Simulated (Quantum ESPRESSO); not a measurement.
**ZrO2 (Cubic zirconia): modes at Γ and the response to a field**

Which modes does ZrO2 (Cubic zirconia) have at the zone centre?

Method: DFT LDA, scalar-relativistic, plane waves, PseudoDojo norm-conserving pseudopotentials, in Quantum ESPRESSO 7.5.

Report form: the programs' logs are mostly left out.

The database entry behind the starting cell differs from later determinations by our own check (about 0.5 % short), so it need not match the best structure at ambient conditions.

### 1. Starting point

Symmetry: Fm-3m, No. 225, cubic system. The conventional cell has a = 5.070 Å, b = 5.070 Å, c = 5.070 Å, α = 90.00°, β = 90.00°, γ = 90.00°. Nearest to Zr lie 8 O at 2.20 Å. Nearest to O lie 4 Zr at 2.20 Å. Farther neighbours and most contacts between anions are not listed.

### 2. A probe with smearing

Before anything dear is run, a loose run with smearing shows whether this is a metal and how far the cell is from rest.

Input file probe.in:

```
&CONTROL
  calculation = 'scf'
  prefix      = 'x'
  outdir      = './tmp'
  pseudo_dir  = './pseudo'
  tprnfor     = .true.
  tstress     = .true.
  verbosity   = 'high'
/
&SYSTEM
  ibrav       = 0
  nat         = 3
  ntyp        = 2
  ecutwfc     = 92.0
  occupations = 'smearing'
  smearing    = 'gaussian'
  degauss     = 0.01
/
&ELECTRONS
  conv_thr         = 1.0d-07
  mixing_beta      = 0.7
  electron_maxstep = 100
/
ATOMIC_SPECIES
 Zr     91.2240  Zr.upf
 O      15.9990  O.upf
CELL_PARAMETERS angstrom
    -2.535000000    0.000000000    2.535000000
     0.000000000    2.535000000    2.535000000
    -2.535000000    2.535000000    0.000000000
ATOMIC_POSITIONS crystal
 Zr     0.000000000   0.000000000   0.000000000
 O      0.750000000   0.750000000   0.750000000
 O      0.250000000   0.250000000   0.250000000
K_POINTS automatic
 6 6 6 0 0 0
```

The run is started by

```
$ OMP_NUM_THREADS=1 mpirun -n 4 pw.x -nk 4 -in probe.in > probe.out
```

It took 10 s on 4 MPI ranks of Arm Neoverse N1, shared host.

Numbers from this step:

```
volume per atom   : 10.86 Å³
pressure          : -6.959 GPa
gap on the k-mesh : 3.286 eV
```

A gap of 3.3 eV opens on this mesh, so the crystal is taken as an insulator; the start stands at -7.0 GPa.

### 3. Relaxing the cell and atoms

The relaxation runs at a cutoff a fifth above that of the response, since stress converges more slowly with the basis than frequencies do. Forces and stress are brought to rest with tight thresholds.

Input file relax.in:

```
&CONTROL
  calculation   = 'vc-relax'
  prefix        = 'x'
  outdir        = './tmp'
  pseudo_dir    = './pseudo'
  tprnfor       = .true.
  tstress       = .true.
  forc_conv_thr = 2.0d-05
  etot_conv_thr = 1.0d-07
  nstep         = 40
/
&SYSTEM
  ibrav       = 0
  nat         = 3
  ntyp        = 2
  ecutwfc     = 110
  occupations = 'fixed'
  nbnd        = 14
/
&ELECTRONS
  conv_thr         = 1.0d-11
  mixing_beta      = 0.7
  electron_maxstep = 100
/
&IONS
/
&CELL
  press_conv_thr = 0.2
/
ATOMIC_SPECIES
 Zr     91.2240  Zr.upf
 O      15.9990  O.upf
CELL_PARAMETERS angstrom
    -2.535000000    0.000000000    2.535000000
     0.000000000    2.535000000    2.535000000
    -2.535000000    2.535000000    0.000000000
ATOMIC_POSITIONS crystal
 Zr     0.000000000   0.000000000   0.000000000
 O      0.750000000   0.750000000   0.750000000
 O      0.250000000   0.250000000   0.250000000
K_POINTS automatic
 8 8 8 0 0 0
```

The run is started by

```
$ OMP_NUM_THREADS=1 mpirun -n 4 pw.x -nk 4 -in relax.in > relax.out
```

The job ended after 1.8 min (4 MPI ranks).

Relaxation path:

| step | energy less that of the first step (eV) | largest force (eV/Å) | pressure (GPa) | volume (Å³) |
| --- | --- | --- | --- | --- |
| 1 | 0.0000 | 0.0000 | -6.96 | 32.58 |
| 2 | -0.0174 | 0.0000 | 2.35 | 31.44 |
| 3 | -0.0194 | 0.0000 | -0.10 | 31.72 |
| 4 | -0.0194 | 0.0000 | 0.00 | 31.71 |
| 5 | -0.0194 | 0.0000 | 0.00 | 31.71 |
| 6 | -0.0194 | 0.0000 | 0.00 | 31.71 |

| conventional cell, symmetrised | before | after | change |
| --- | --- | --- | --- |
| a (Å) | 5.070 | 5.024 | -0.9 % |
| b (Å) | 5.070 | 5.024 | -0.9 % |
| c (Å) | 5.070 | 5.024 | -0.9 % |
| volume (Å³/atom) | 10.86 | 10.57 | -2.7 % |

Final coordinates:

```
CELL_PARAMETERS angstrom
-2.51215 0.00000 2.51215
0.00000 2.51215 2.51215
-2.51215 2.51215 0.00000
ATOMIC_POSITIONS crystal
Zr 0.00000 0.00000 0.00000
O 0.75000 0.75000 0.75000
O 0.25000 0.25000 0.25000
```

The last row of the table of steps is pw.x's closing run on a basis chosen anew for the final cell, so its energy can jump.

Read from the output:

```yaml
volume_per_atom: 10.57 Å³
pressure: 0 GPa
gap_on_the_k_mesh: 3.358 eV
```

The volume changes by -2.7 % from the cell with which this run began.

### 4. Self-consistent run for the response

Perturbation theory inherits every error of the wavefunctions, so the threshold is set near the limit of the arithmetic. With a gap, occupations are fixed, which also allows the response to an electric field.

Input file scf.in:

```
&CONTROL
  calculation = 'scf'
  prefix      = 'x'
  outdir      = './tmp'
  pseudo_dir  = './pseudo'
  tprnfor     = .true.
  tstress     = .true.
/
&SYSTEM
  ibrav       = 0
  nat         = 3
  ntyp        = 2
  ecutwfc     = 92.0
  occupations = 'fixed'
  nbnd        = 14
/
&ELECTRONS
  conv_thr         = 1.0d-12
  mixing_beta      = 0.7
  electron_maxstep = 100
/
ATOMIC_SPECIES
 Zr     91.2240  Zr.upf
 O      15.9990  O.upf
CELL_PARAMETERS angstrom
    -2.512154745    0.000000000    2.512154745
     0.000000000    2.512154745    2.512154745
    -2.512154745    2.512154745    0.000000000
ATOMIC_POSITIONS crystal
 Zr     0.000000000   0.000000000   0.000000000
 O      0.750000000   0.750000000   0.750000000
 O      0.250000000   0.250000000   0.250000000
K_POINTS automatic
 8 8 8 0 0 0
```

The run is started by

```
$ OMP_NUM_THREADS=1 mpirun -n 4 pw.x -nk 4 -in scf.in > scf.out
```

Wall time 23 s (4 MPI ranks).

Numbers from this step:

* pressure: 0.003000 GPa

The cell stands at 0.0030 GPa, close enough for phonons.

### 5. Linear response at Γ

At q = 0 one unit cell holds all displacements; symmetry groups them into irreducible representations that are solved one by one. The response to a field gives ε∞ and the Born charges, which polar modes need.

Input file ph.in:

```
phonons
&INPUTPH
  prefix = 'x'
  outdir = './tmp'
  fildyn = 'g.dyn'
  tr2_ph = 1.0d-18
  epsil  = .true.
/
0.000000000000 0.000000000000 0.000000000000
```

The run is started by

```
$ OMP_NUM_THREADS=1 mpirun -n 4 ph.x -nk 4 -in ph.in > ph.out
```

The job ended after 9 min (4 MPI ranks).

This step gave:

* miss of the charge sum rule: 3.10e-4 e
* largest acoustic frequency at the zone centre before the sum rule: 1.16 cm⁻¹
* highest optical zone-centre mode (no LO-TO term): 582.8 cm⁻¹
* lowest optical zone-centre mode: 265.0 cm⁻¹
* mean high-frequency dielectric constant: 5.770
* largest Born charge in size (third of the trace): 5.742 e

Born charge (rows field, columns displacement), before the sum rule (e), principal values of the symmetric part by kind of site:

| atom | atoms with these values | low | middle | high | mean |
| --- | --- | --- | --- | --- | --- |
| Zr1 | 1 | 5.74 | 5.74 | 5.74 | 5.74 |
| O2 | 2 | -2.87 | -2.87 | -2.87 | -2.87 |

In full for Zr1:

```
5.74 0.00 0.00
0.00 5.74 0.00
0.00 0.00 5.74
```

High-frequency dielectric tensor:

```
5.77 0.00 0.00
0.00 5.77 0.00
0.00 0.00 5.77
```

The acoustic modes at Γ come out as far as 1.2 cm⁻¹ from zero, where they should vanish, a small numerical error; the Born charges miss their sum rule by 3.1e-4 e, which is good.

### 6. Zone-centre analysis

A rigid shift of the crystal must cost nothing, but grids and finite bases break this; the acoustic sum rule is imposed before the matrix is diagonalised again. With Born charges the intensities follow, and the static dielectric tensor.

Input file dynmat.in:

```
&INPUT
  fildyn = 'g.dyn'
  asr    = 'simple'
  fileig = 'dynmat.eig'
  lperm  = .true.
/
```

The run is started by

```
$ dynmat.x -in dynmat.in > dynmat.out
```

Wall time 0.48 s (1 thread).

Numbers from this step:

* mean static dielectric constant: 36.53

Unit eigenvectors of the mass-weighted matrix after the sum rule; no LO-TO term. The modes at Γ (shares of kinetic energy by element, %):

| mode | frequency (cm⁻¹) | symmetry | Zr % | O % |
| --- | --- | --- | --- | --- |
| 1 | 0.0 | acoustic | 74 | 26 |
| 2 | 0.0 | acoustic | 74 | 26 |
| 3 | 0.0 | acoustic | 74 | 26 |
| 4 | 265.0 | T1u | 26 | 74 |
| 5 | 265.0 | T1u | 26 | 74 |
| 6 | 265.0 | T1u | 26 | 74 |
| 7 | 582.8 | T2g | 0 | 100 |
| 8 | 582.8 | T2g | 0 | 100 |
| 9 | 582.8 | T2g | 0 | 100 |

Displacements in mode 5 (265.0 cm⁻¹), the largest set to 1:
```
Zr1 -0.35  0.05  0.02
O2   1.00 -0.15 -0.06
O3   1.00 -0.15 -0.06
```

Displacements in mode 9 (582.8 cm⁻¹), the largest set to 1:
```
Zr1  0.00  0.00  0.00
O2  -0.01 -0.43  1.00
O3   0.01  0.43 -1.00
```

Degenerate modes summed, no LO-TO term. Lines of the infrared spectrum (strongest = 100):

| position (cm⁻¹) | lines merged | label | IR intensity, relative |
| --- | --- | --- | --- |
| 265 | 3 | T1u | 100 |
| 583 | 3 | T2g | 0.0 |

Static dielectric tensor (ions relaxed, fixed cell):

```
36.53  0.00  0.00
 0.00 36.53  0.00
 0.00  0.00 36.53
```

The rule moves no optical mode by more than 0.1 cm⁻¹.

### 7. The LO-TO splitting (1 0 0)

A longitudinal polar mode sets up a macroscopic field that stiffens it; the term hangs on the direction from which q goes to zero.

Input file dynmat.in:

```
&INPUT
  fildyn = 'g.dyn'
  asr    = 'simple'
  fileig = 'dynmat.eig'
  q(1)   = 1.0
  q(2)   = 0.0
  q(3)   = 0.0
/
```

The run is started by

```
$ dynmat.x -in dynmat.in > dynmat.out
```

Run time: 0.48 s. Hardware: 1 thread.

Numbers from this step:

| Property | Result |
| --- | --- |
| highest mode moved by the LO-TO term | 666.7 cm⁻¹ |

Zone-centre frequencies as printed; negative means imaginary. Modes:

| mode | frequency (cm⁻¹) |
| --- | --- |
| 1 | 0 |
| 2 | 0 |
| 3 | 0 |
| 4 | 265 |
| 5 | 265 |
| 6 | 582.8 |
| 7 | 582.8 |
| 8 | 582.8 |
| 9 | 666.7 |

The field moves one mode, from 265 to 667 cm⁻¹; the others stay.

### 8. Results

| Item | Value |
| --- | --- |
| space group after relaxation | Fm-3m |
| volume per atom | 10.6 Å³ |
| gap on the k-mesh | 3.36 eV |
| highest optical zone-centre mode (no LO-TO term) | 582.8 cm⁻¹ |
| lowest optical zone-centre mode | 265.0 cm⁻¹ |
| highest mode moved by the LO-TO term | 666.7 cm⁻¹ |
| mean high-frequency dielectric constant | 5.77 |
| largest Born charge in size (third of the trace) | 5.74 e |
| mean static dielectric constant | 36.5 |
| imaginary optical modes at the zone centre (no q mesh in this session) | none |

In words: At the LDA level the optical modes of ZrO2 (Cubic zirconia) at the zone centre (no LO-TO term) run from 265 to 583 cm⁻¹. Along the directions run, the highest mode that the macroscopic field moves lies at 667 cm⁻¹. Lattice motion raises the mean dielectric constant from 5.770 to 36.53. The Born charge of Zr is 5.742 e against a formal charge of +4: displacements drive charge along the bonds, a mark of mixed ionic and covalent bonding and of large LO-TO splittings. Of the 6 optical modes, 3 are infrared active alone and 3 are Raman active alone; inversion symmetry keeps the two sets apart. These are harmonic frequencies at zero temperature: anharmonic shifts and linewidths and thermal expansion are left out.

[Host names and launcher messages were left out of these logs when they were recorded.]

[Logs are printed without paths, hosts, clocks, repeated set-up lines and the standing remarks that a program may print on its own settings, such as how far it seeks lower states.]

[Hosts, paths, dates, database ids (printed as entryN), source tags and the programs' standing remarks are cut or masked in the printed files.]
